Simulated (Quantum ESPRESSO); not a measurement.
**BaF2 (Frankdicksonite): zone-centre phonons**

Which modes does BaF2 (Frankdicksonite) have at the zone centre?

Main program and level: Quantum ESPRESSO 7.5; DFT LDA, scalar-relativistic, plane waves, PseudoDojo norm-conserving pseudopotentials.

### Step 1. The structure

It takes space group Fm-3m (No. 225, cubic). Conventional cell: a = 6.200 Å, b = 6.200 Å, c = 6.200 Å, α = 90.00°, β = 90.00°, γ = 90.00°. Nearest to Ba lie 8 F at 2.68 Å. F has 4 Ba at 2.68 Å nearest. Farther neighbours and most contacts between anions are not listed.

### Step 2. A probe with smearing

Before anything dear is run, a loose run with smearing shows whether this is a metal and how far the cell is from rest.

File probe.in:

```
&CONTROL
  calculation = 'scf'
  prefix      = 'x'
  outdir      = './tmp'
  pseudo_dir  = './pseudo'
  tprnfor     = .true.
  tstress     = .true.
  verbosity   = 'high'
/
&SYSTEM
  ibrav       = 0
  nat         = 3
  ntyp        = 2
  ecutwfc     = 92.0
  occupations = 'smearing'
  smearing    = 'gaussian'
  degauss     = 0.01
/
&ELECTRONS
  conv_thr         = 1.0d-07
  mixing_beta      = 0.7
  electron_maxstep = 100
/
ATOMIC_SPECIES
 Ba    137.3270  Ba.upf
 F      18.9984  F.upf
CELL_PARAMETERS angstrom
    -3.100050000    0.000000000    3.100050000
     0.000000000    3.100050000    3.100050000
    -3.100050000    3.100050000    0.000000000
ATOMIC_POSITIONS crystal
 Ba     0.000000000   0.000000000   0.000000000
 F      0.750000000   0.750000000   0.750000000
 F      0.250000000   0.250000000   0.250000000
K_POINTS automatic
 6 6 6 0 0 0
```

On the command line:

```sh
> OMP_NUM_THREADS=1 mpirun -n 4 pw.x -nk 4 -in probe.in > probe.out
```

The program printed:

```text
[banners, grids, parts of the stress and lines that vanish by symmetry left out]
Program PWSCF v.7.5
     Message from routine setup:
     using ibrav=0 with symmetry is DISCOURAGED, use correct ibrav instead
[...]
kinetic-energy cutoff     =      92.0000  Ry
     charge density cutoff     =     368.0000  Ry
     scf convergence threshold =      1.0E-07
[...]
Exchange-correlation= SLA  PW   NOGX NOGC
                           (   1   4   0   0   0   0   0)
[...]
48 Sym. Ops., with inversion, found
[...]
(     0          1          0      )
                  (     0          0          1      )
[...]
(  0.0000000  1.0000000  0.0000000 )
                  ( -0.0000000 -0.0000000  1.0000000 )
[...]
(     1          0         -1      )
                  (     0          0         -1      )
[...]
(     0          1         -1      )
                  (     0          1          0      )
[...]
( -1.0000000  0.0000000  0.0000000 )
                  (  0.0000000  1.0000000 -0.0000000 )
[...]
number of k points=    16  Gaussian smearing, width (Ry)=  0.0100
[...]
End of self-consistent calculation
[...]
the Fermi energy is     6.7381 ev
!    total energy              =    -155.16444757 Ry
[...]
convergence has been achieved in   8 iterations
[...]
atom    1 type  1   force =     0.00000000    0.00000000   -0.00000000
     atom    2 type  2   force =    -0.00000000   -0.00000000    0.00000000
     atom    3 type  2   force =     0.00000000    0.00000000   -0.00000000
[...]
Total force =     0.000000     Total SCF correction =     0.000000
[...]
total   stress  (Ry/bohr**3)                   (kbar)     P=      -41.47
[...]
XML data file, charge density, pseudopotentials, collected wavefunctions

   JOB DONE.
```

Elapsed: 15 s, on 4 MPI ranks of Arm Neoverse N1, shared host.

Numbers from this step:

```
volume per atom   : 19.86 Å³
pressure          : -4.147 GPa
gap on the k-mesh : 6.451 eV
```

A gap of 6.5 eV opens on this mesh, so the crystal is taken as an insulator; the start stands at -4.1 GPa.

### Step 3. Relaxing the cell and atoms

The relaxation runs at a cutoff a fifth above that of the response, since stress converges more slowly with the basis than frequencies do. Forces and stress are brought to rest with tight thresholds.

File relax.in:

```
&CONTROL
  calculation   = 'vc-relax'
  prefix        = 'x'
  outdir        = './tmp'
  pseudo_dir    = './pseudo'
  tprnfor       = .true.
  tstress       = .true.
  forc_conv_thr = 2.0d-05
  etot_conv_thr = 1.0d-07
  nstep         = 40
/
&SYSTEM
  ibrav       = 0
  nat         = 3
  ntyp        = 2
  ecutwfc     = 110
  occupations = 'fixed'
  nbnd        = 14
/
&ELECTRONS
  conv_thr         = 1.0d-11
  mixing_beta      = 0.7
  electron_maxstep = 100
/
&IONS
/
&CELL
  press_conv_thr = 0.2
/
ATOMIC_SPECIES
 Ba    137.3270  Ba.upf
 F      18.9984  F.upf
CELL_PARAMETERS angstrom
    -3.100050000    0.000000000    3.100050000
     0.000000000    3.100050000    3.100050000
    -3.100050000    3.100050000    0.000000000
ATOMIC_POSITIONS crystal
 Ba     0.000000000   0.000000000   0.000000000
 F      0.750000000   0.750000000   0.750000000
 F      0.250000000   0.250000000   0.250000000
K_POINTS automatic
 6 6 6 0 0 0
```

On the command line:

```sh
> OMP_NUM_THREADS=1 mpirun -n 4 pw.x -nk 4 -in relax.in > relax.out
```

The program printed:

```text
[banners, grids, parts of the stress and lines that vanish by symmetry left out]
[banner, memory and clock lines left out]
Program PWSCF v.7.5

[...]
kinetic-energy cutoff     =     110.0000  Ry
     charge density cutoff     =     440.0000  Ry
     scf convergence threshold =      1.0E-11
[...]
energy convergence thresh.=      1.0E-07
     force convergence thresh. =      2.0E-05
     press convergence thresh. =      2.0E-01
     Exchange-correlation= SLA  PW   NOGX NOGC
                           (   1   4   0   0   0   0   0)
[...]
48 Sym. Ops., with inversion, found
[...]
number of k points=    16
[...]
End of self-consistent calculation
[...]
highest occupied, lowest unoccupied level (ev):     2.7697    9.2207
!    total energy              =    -155.16449069 Ry
[...]
convergence has been achieved in  12 iterations
[...]
atom    1 type  1   force =    -0.00000000   -0.00000000    0.00000000
     atom    2 type  2   force =    -0.00000000    0.00000000   -0.00000000
     atom    3 type  2   force =     0.00000000    0.00000000   -0.00000000
     Total force =     0.000000     Total SCF correction =     0.000000
[...]
total   stress  (Ry/bohr**3)                   (kbar)     P=      -41.46
[...]
number of bfgs steps    =   0
[...]
CELL_PARAMETERS (angstrom)
[...]
ATOMIC_POSITIONS (crystal)
Ba               0.0000000000       -0.0000000000       -0.0000000000
F                0.7500000000        0.7500000000        0.7500000000
F                0.2500000000        0.2500000000        0.2500000000
[...]
New effective cutoffs (rho, wfc):  445.69  111.55
[...]
End of self-consistent calculation
[...]
highest occupied, lowest unoccupied level (ev):     2.9675    9.5107
!    total energy              =    -155.16655195 Ry
[...]
convergence has been achieved in   8 iterations
[...]
atom    1 type  1   force =     0.00000000    0.00000000   -0.00000000
     atom    2 type  2   force =    -0.00000000   -0.00000000    0.00000000
     atom    3 type  2   force =    -0.00000000   -0.00000000   -0.00000000
     Total force =     0.000000     Total SCF correction =     0.000000
[...]
total   stress  (Ry/bohr**3)                   (kbar)     P=      -30.14
[...]
number of bfgs steps    =   1
[...]
CELL_PARAMETERS (angstrom)
[...]
ATOMIC_POSITIONS (crystal)
Ba               0.0000000000       -0.0000000000        0.0000000000
[...]
New effective cutoffs (rho, wfc):  455.33  113.96
[...]
End of self-consistent calculation
[...]
highest occupied, lowest unoccupied level (ev):     3.2788    9.9619
!    total energy              =    -155.16829626 Ry
[...]
convergence has been achieved in   9 iterations
[...]
atom    1 type  1   force =     0.00000000    0.00000000    0.00000000
     atom    2 type  2   force =     0.00000000    0.00000000   -0.00000000
     atom    3 type  2   force =     0.00000000   -0.00000000    0.00000000
     Total force =     0.000000     Total SCF correction =     0.000000
[...]
total   stress  (Ry/bohr**3)                   (kbar)     P=      -10.49
[...]
number of bfgs steps    =   2
[...]
CELL_PARAMETERS (angstrom)
[...]
ATOMIC_POSITIONS (crystal)
[...]
New effective cutoffs (rho, wfc):  460.44  115.24
[...]
End of self-consistent calculation
[...]
highest occupied, lowest unoccupied level (ev):     3.4469   10.2030
!    total energy              =    -155.16850356 Ry
[...]
convergence has been achieved in   9 iterations
[...]
atom    1 type  1   force =     0.00000000    0.00000000    0.00000000
     atom    2 type  2   force =    -0.00000000    0.00000000    0.00000000
     atom    3 type  2   force =     0.00000000    0.00000000    0.00000000
     Total force =     0.000000     Total SCF correction =     0.000000
[...]
total   stress  (Ry/bohr**3)                   (kbar)     P=        1.04
[...]
number of bfgs steps    =   3
[...]
CELL_PARAMETERS (angstrom)
[...]
ATOMIC_POSITIONS (crystal)
[...]
New effective cutoffs (rho, wfc):  459.98  115.13
[...]
End of self-consistent calculation
[...]
highest occupied, lowest unoccupied level (ev):     3.4317   10.1812
!    total energy              =    -155.16850550 Ry
[...]
convergence has been achieved in   6 iterations
[...]
atom    1 type  1   force =     0.00000000    0.00000000    0.00000000
     atom    2 type  2   force =     0.00000000   -0.00000000    0.00000000
     atom    3 type  2   force =     0.00000000    0.00000000    0.00000000
     Total force =     0.000000     Total SCF correction =     0.000000
[...]
total   stress  (Ry/bohr**3)                   (kbar)     P=       -0.03
[...]
number of bfgs steps    =   4
[...]
small trust_radius: resetting bfgs history
[...]
CELL_PARAMETERS (angstrom)
[...]
ATOMIC_POSITIONS (crystal)
[...]
New effective cutoffs (rho, wfc):  459.98  115.13
[...]
End of self-consistent calculation
[...]
highest occupied, lowest unoccupied level (ev):     3.4318   10.1814
!    total energy              =    -155.16850550 Ry
[...]
convergence has been achieved in   3 iterations
[...]
atom    1 type  1   force =     0.00000000    0.00000000    0.00000000
     atom    2 type  2   force =     0.00000000    0.00000000    0.00000000
     atom    3 type  2   force =     0.00000000    0.00000000   -0.00000000
     Total force =     0.000000     Total SCF correction =     0.000000
[...]
total   stress  (Ry/bohr**3)                   (kbar)     P=       -0.02
[...]
bfgs converged in   6 scf cycles and   5 bfgs steps
[...]
End of BFGS Geometry Optimization
     Final enthalpy           =    -155.1685054994 Ry
     File ./tmp/x.bfgs deleted, as requested
[...]
CELL_PARAMETERS (angstrom)
[...]
ATOMIC_POSITIONS (crystal)
[...]
F                0.7500000000        0.7500000000        0.7500000000
F                0.2500000000        0.2500000000        0.2500000000
[...]
Final scf calculation at the relaxed structure.
[...]
kinetic-energy cutoff     =     110.0000  Ry
     charge density cutoff     =     440.0000  Ry
     scf convergence threshold =      1.0E-13
[...]
press convergence thresh. =      2.0E-01
     Exchange-correlation= SLA  PW   NOGX NOGC
                           (   1   4   0   0   0   0   0)
[...]
48 Sym. Ops., with inversion, found
[...]
number of k points=    16
[...]
End of self-consistent calculation
[...]
highest occupied, lowest unoccupied level (ev):     3.4318   10.1814
!    total energy              =    -155.16850469 Ry
[...]
convergence has been achieved in  12 iterations
[...]
atom    1 type  1   force =    -0.00000000   -0.00000000   -0.00000000
     atom    2 type  2   force =     0.00000000   -0.00000000    0.00000000
     atom    3 type  2   force =     0.00000000    0.00000000    0.00000000
     Total force =     0.000000     Total SCF correction =     0.000000
[...]
total   stress  (Ry/bohr**3)                   (kbar)     P=       -0.01
[...]
XML data file, charge density, pseudopotentials, collected wavefunctions
```

Wall time 94 s (4 MPI ranks).

Step by step:

```tsv
step	energy less that of the first step (eV)	largest force (eV/Å)	pressure (GPa)	volume (Å³)
1	0.0000	0.0000	-4.15	59.58
2	-0.0280	0.0000	-3.01	58.33
3	-0.0518	0.0000	-1.05	56.49
4	-0.0546	0.0000	0.10	55.55
5	-0.0546	0.0000	0.00	55.64
6	-0.0546	0.0000	0.00	55.64
7	-0.0546	0.0000	0.00	55.64
```

```tsv
conventional cell, symmetrised	before	after	change
a (Å)	6.200	6.060	-2.3 %
b (Å)	6.200	6.060	-2.3 %
c (Å)	6.200	6.060	-2.3 %
volume (Å³/atom)	19.86	18.55	-6.6 %
```

Final coordinates:

```
CELL_PARAMETERS angstrom
-3.02999 0.00000 3.02999
0.00000 3.02999 3.02999
-3.02999 3.02999 0.00000
ATOMIC_POSITIONS crystal
Ba 0.00000 0.00000 0.00000
F 0.75000 0.75000 0.75000
F 0.25000 0.25000 0.25000
```

The last row of the table of steps is pw.x's closing run on a basis chosen anew for the final cell, so its energy can jump.

Read from the output:

| Quantity | Value |
| --- | --- |
| volume per atom | 18.55 Å³ |
| pressure | -0.001 GPa |
| gap on the k-mesh | 6.750 eV |

The volume changes by -6.6 % from the cell with which this run began.

### Step 4. Ground state

Perturbation theory inherits every error of the wavefunctions, so the threshold is set near the limit of the arithmetic. With a gap, occupations are fixed, which also allows the response to an electric field.

File scf.in:

```
&CONTROL
  calculation = 'scf'
  prefix      = 'x'
  outdir      = './tmp'
  pseudo_dir  = './pseudo'
  tprnfor     = .true.
  tstress     = .true.
/
&SYSTEM
  ibrav       = 0
  nat         = 3
  ntyp        = 2
  ecutwfc     = 92.0
  occupations = 'fixed'
  nbnd        = 14
/
&ELECTRONS
  conv_thr         = 1.0d-12
  mixing_beta      = 0.7
  electron_maxstep = 100
/
ATOMIC_SPECIES
 Ba    137.3270  Ba.upf
 F      18.9984  F.upf
CELL_PARAMETERS angstrom
    -3.029994867    0.000000000    3.029994867
     0.000000000    3.029994867    3.029994867
    -3.029994867    3.029994867    0.000000000
ATOMIC_POSITIONS crystal
 Ba     0.000000000   0.000000000   0.000000000
 F      0.750000000   0.750000000   0.750000000
 F      0.250000000   0.250000000   0.250000000
K_POINTS automatic
 8 8 8 0 0 0
```

On the command line:

```sh
> OMP_NUM_THREADS=1 mpirun -n 4 pw.x -nk 4 -in scf.in > scf.out
```

The program printed:

```text
[banners, grids, parts of the stress and lines that vanish by symmetry left out]
[banner, memory and clock lines left out]
Program PWSCF v.7.5

[...]
kinetic-energy cutoff     =      92.0000  Ry
     charge density cutoff     =     368.0000  Ry
     scf convergence threshold =      1.0E-12
[...]
Exchange-correlation= SLA  PW   NOGX NOGC
                           (   1   4   0   0   0   0   0)
[...]
48 Sym. Ops., with inversion, found
[...]
number of k points=    29
[...]
End of self-consistent calculation
[...]
highest occupied, lowest unoccupied level (ev):     3.4694   10.1814
!    total energy              =    -155.16846152 Ry
[...]
convergence has been achieved in  13 iterations
[...]
atom    1 type  1   force =    -0.00000000    0.00000000   -0.00000000
     atom    2 type  2   force =     0.00000000    0.00000000   -0.00000000
     atom    3 type  2   force =     0.00000000    0.00000000    0.00000000
     Total force =     0.000000     Total SCF correction =     0.000000
[...]
total   stress  (Ry/bohr**3)                   (kbar)     P=       -0.08
[...]
XML data file, charge density, pseudopotentials, collected wavefunctions
```

The job ended after 28 s (4 MPI ranks).

Numbers from this step:

```
pressure          : -0.008 GPa
gap on the k-mesh : 6.712 eV
```

The cell stands at -0.008 GPa, close enough for phonons.

[end of part 1 of 4]

[Host names and launcher messages were left out of these logs when they were recorded.]

[Logs are printed without paths, hosts, clocks, repeated set-up lines and the standing remarks that a program may print on its own settings, such as how far it seeks lower states.]

[Hosts, paths, dates, database ids (printed as entryN), source tags and the programs' standing remarks are cut or masked in the printed files.]
